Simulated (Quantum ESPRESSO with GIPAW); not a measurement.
# MgH12Br2O6: from the crystal structure to its NMR spectrum

Wanted: NMR shieldings for each site of MgH12Br2O6.

Main program and level: Quantum ESPRESSO with GIPAW 8.0dev (patched build); DFT, PBEsol, plane-wave PAW (pslibrary 1.0.0 recipes), scalar-relativistic, GIPAW; a patched development version of the program.

**1. Set-up**

Symmetry: C2/m, No. 12, monoclinic system. The conventional cell has a = 10.568 Å, b = 7.555 Å, c = 6.303 Å, α = 90.00°, β = 93.65°, γ = 90.00°. Br has 2 H at 2.37 Å nearest. Nearest to Mg lie 6 O at 2.07 to 2.08 Å. Nearest to O lie 2 H at 0.98 to 0.99 Å and 1 Mg at 2.08 Å. Nearest to O lie 2 H at 0.98 to 0.99 Å and 1 Mg at 2.07 Å. Nearest to H lie 1 O at 0.98 Å. Nearest to H lie 1 O at 0.98 Å. Farther neighbours and most contacts between anions are not listed.

The cell is a computed entry of the Materials Project.

This structure had its atoms relaxed beforehand (DFT, PBEsol, plane-wave PAW (pslibrary 1.0.0 recipes), Quantum ESPRESSO with GIPAW), starting from the database entry, since shieldings follow bond lengths closely.

**2. Ground state**

GIPAW is a response on top of the ground state, so the wavefunctions come first. Their errors pass straight into the induced current, hence the tight threshold. No empty states are asked for: the response is solved without them. The mesh has a spacing of 0.35 Å⁻¹ at most. The PAW files were made with ld1.x from the pslibrary 1.0.0 recipes, with GIPAW reconstruction switched on.

Contents of run_scf.py:

```python
from ase import Atoms
from ase.calculators.espresso import Espresso, EspressoProfile

atoms = Atoms(
    ['Br', 'Br', 'Mg', 'O', 'O', 'O', 'O', 'O', 'O', 'H', 'H', 'H', 'H', 'H', 'H', 'H', 'H', 'H', 'H', 'H', 'H'],
    cell=[
        [5.28413913, -3.77769300, 0.00000000],
        [5.28413913, 3.77769300, 0.00000000],
        [-0.40151724, 0.00000000, 6.28982499],
    ],
    scaled_positions=[
        [0.18076187, 0.18076187, 0.38168607],
        [0.81923813, 0.81923813, 0.61831393],
        [0.50000000, 0.50000000, 0.00000000],
        [0.73418620, 0.33999174, 0.78114885],
        [0.33999174, 0.73418620, 0.78114885],
        [0.26581380, 0.66000826, 0.21885115],
        [0.66000826, 0.26581380, 0.21885115],
        [0.30934177, 0.30934177, 0.89904533],
        [0.69065823, 0.69065823, 0.10095467],
        [0.24333489, 0.24333489, 0.00240285],
        [0.75666511, 0.75666511, 0.99759715],
        [0.80436268, 0.41277050, 0.68931634],
        [0.41277050, 0.80436268, 0.68931634],
        [0.19563732, 0.58722950, 0.31068366],
        [0.58722950, 0.19563732, 0.31068366],
        [0.76580722, 0.18685131, 0.72842329],
        [0.18685131, 0.76580722, 0.72842329],
        [0.23419278, 0.81314869, 0.27157671],
        [0.81314869, 0.23419278, 0.27157671],
        [0.26854636, 0.26854636, 0.75373703],
        [0.73145364, 0.73145364, 0.24626297],
    ],
    pbc=True,
)
atoms.calc = Espresso(
    profile=EspressoProfile(command='mpirun -np 4 pw.x -nk 4', pseudo_dir='./'),
    pseudopotentials={
        'Br': 'Br.pbesol-dn-kjpaw_psl.1.0.0-gipaw.UPF',
        'Mg': 'Mg.pbesol-spnl-kjpaw_psl.1.0.0-gipaw.UPF',
        'O': 'O.pbesol-n-kjpaw_psl.1.0.0-gipaw.UPF',
        'H': 'H.pbesol-kjpaw_psl.1.0.0-gipaw.UPF',
    },
    input_data={
        'control': {'calculation': 'scf', 'prefix': 'x', 'outdir': './tmp/'},
        'system': {'ecutwfc': 65, 'ecutrho': 390, 'nbnd': 46},
        'electrons': {'conv_thr': 1.0e-10, 'mixing_beta': 0.7, 'electron_maxstep': 100},
    },
    kpts=(3, 3, 3),
    koffset=(0, 0, 0),
)
print('energy', atoms.get_potential_energy(), 'eV')
```

ASE writes espresso.pwi from it and starts pw.x, whose log goes to espresso.pwo.

Started as:

```console
$ python run_scf.py
```

What it wrote:

```text
Warning: card &CELL ignored
Warning: card &FCP ignored
Warning: card &RISM ignored
[...]
as large as its charge; the limit is 4.5
     Functions over the limit replaced by smooth ones with the moment of the charge, as mend_augmentation asks: 1
     This moves results (see INPUT_PW). Waves and levels in the save fit builds from 8.0dev_s219 on
     using ibrav=0 with symmetry is DISCOURAGED, use correct ibrav instead

     bravais-lattice index     =            0
     lattice parameter (alat)  =      12.2749  a.u.
     unit-cell volume          =    1694.5956 (a.u.)^3
     number of atoms/cell      =           21
     number of atomic types    =            4
     number of electrons       =        92.00
     number of Kohn-Sham states=           46
     kinetic-energy cutoff     =      65.0000  Ry
     charge density cutoff     =     390.0000  Ry
     scf convergence threshold =      1.0E-10
     mixing beta               =       0.7000
     number of iterations used =            8  plain     mixing
     Exchange-correlation= SLA-PW-PSX-PSC
                           (   1   4  10   8   0   0   0)
[...]
Br               17.00    79.90400     Br( 1.00)
     Mg               10.00    24.30500     Mg( 1.00)
     O                 6.00    15.99900     O ( 1.00)
     H                 1.00     1.00800     H ( 1.00)

      4 Sym. Ops., with inversion, found
[...]
number of k points=    10
[...]
Dense  grid:   220441 G-vectors     FFT dimensions: (  80,  80,  75)

     Smooth grid:   120029 G-vectors     FFT dimensions: (  64,  64,  64)

     Check: negative core charge=   -0.000005

     Initial potential from superposition of free atoms

     starting charge      91.9989, renormalised to      92.0000
     Starting wfcs are   59 randomized atomic wfcs

     Self-consistent Calculation

     iteration #  1     ecut=    65.00 Ry     beta= 0.70
     Davidson diagonalization with overlap
     ethr =  1.00E-02,  avg # of iterations =  2.0

     total energy              =   -1295.79378592 Ry
     estimated scf accuracy    <       2.52443873 Ry

     iteration #  2     ecut=    65.00 Ry     beta= 0.70
     Davidson diagonalization with overlap
     ethr =  2.74E-03,  avg # of iterations =  6.9

     total energy              =   -1296.81459853 Ry
     estimated scf accuracy    <       2.05434070 Ry

     iteration #  3     ecut=    65.00 Ry     beta= 0.70
     Davidson diagonalization with overlap
     ethr =  2.23E-03,  avg # of iterations =  2.9

     total energy              =   -1296.77281941 Ry
     estimated scf accuracy    <       0.37075415 Ry

[...]
total energy              =   -1297.19638988 Ry
[...]
iteration # 29     ecut=    65.00 Ry     beta= 0.70
     Davidson diagonalization with overlap
     ethr =  1.42E-13,  avg # of iterations =  3.4

     total energy              =   -1297.19638988 Ry
     estimated scf accuracy    <          2.5E-10 Ry

     iteration # 30     ecut=    65.00 Ry     beta= 0.70
     Davidson diagonalization with overlap
     ethr =  1.42E-13,  avg # of iterations =  6.2

     End of self-consistent calculation
     [one-electron energies left out]

!    total energy              =   -1297.19638988 Ry
     total all-electron energy =    -11733.690679 Ry
     estimated scf accuracy    <          2.5E-11 Ry

     The total energy is the sum of the following terms:
     one-electron contribution =    -871.37865779 Ry
     hartree contribution      =     437.84900575 Ry
     xc contribution           =    -130.17585440 Ry
     ewald contribution        =    -382.87799961 Ry
     one-center paw contrib.   =    -350.61288382 Ry

     convergence has been achieved in  30 iterations
[...]
JOB DONE.
```

The job ended after 3.1 min (4 MPI ranks of Arm Neoverse V1, shared host; peak memory 1.8 GiB).

It converged in 30 cycles to an estimated accuracy of 3e-11 Ry, on 10 irreducible k-points.

(Part 1 of 2 ends here.)

[Banner, clock, file and message-heading lines were taken out of the pw.x and gipaw.x logs.]

[Logs are printed without paths, hosts, clocks, repeated set-up lines and the standing remarks that a program may print on its own settings, such as how far it seeks lower states.]

[Hosts, paths, dates, database ids (printed as entryN), source tags and the programs' standing remarks are cut or masked in the printed files.]

[Where no reference line passes its bar on scatter, no shift is given, so a measured shift of this compound may stand uncompared.]
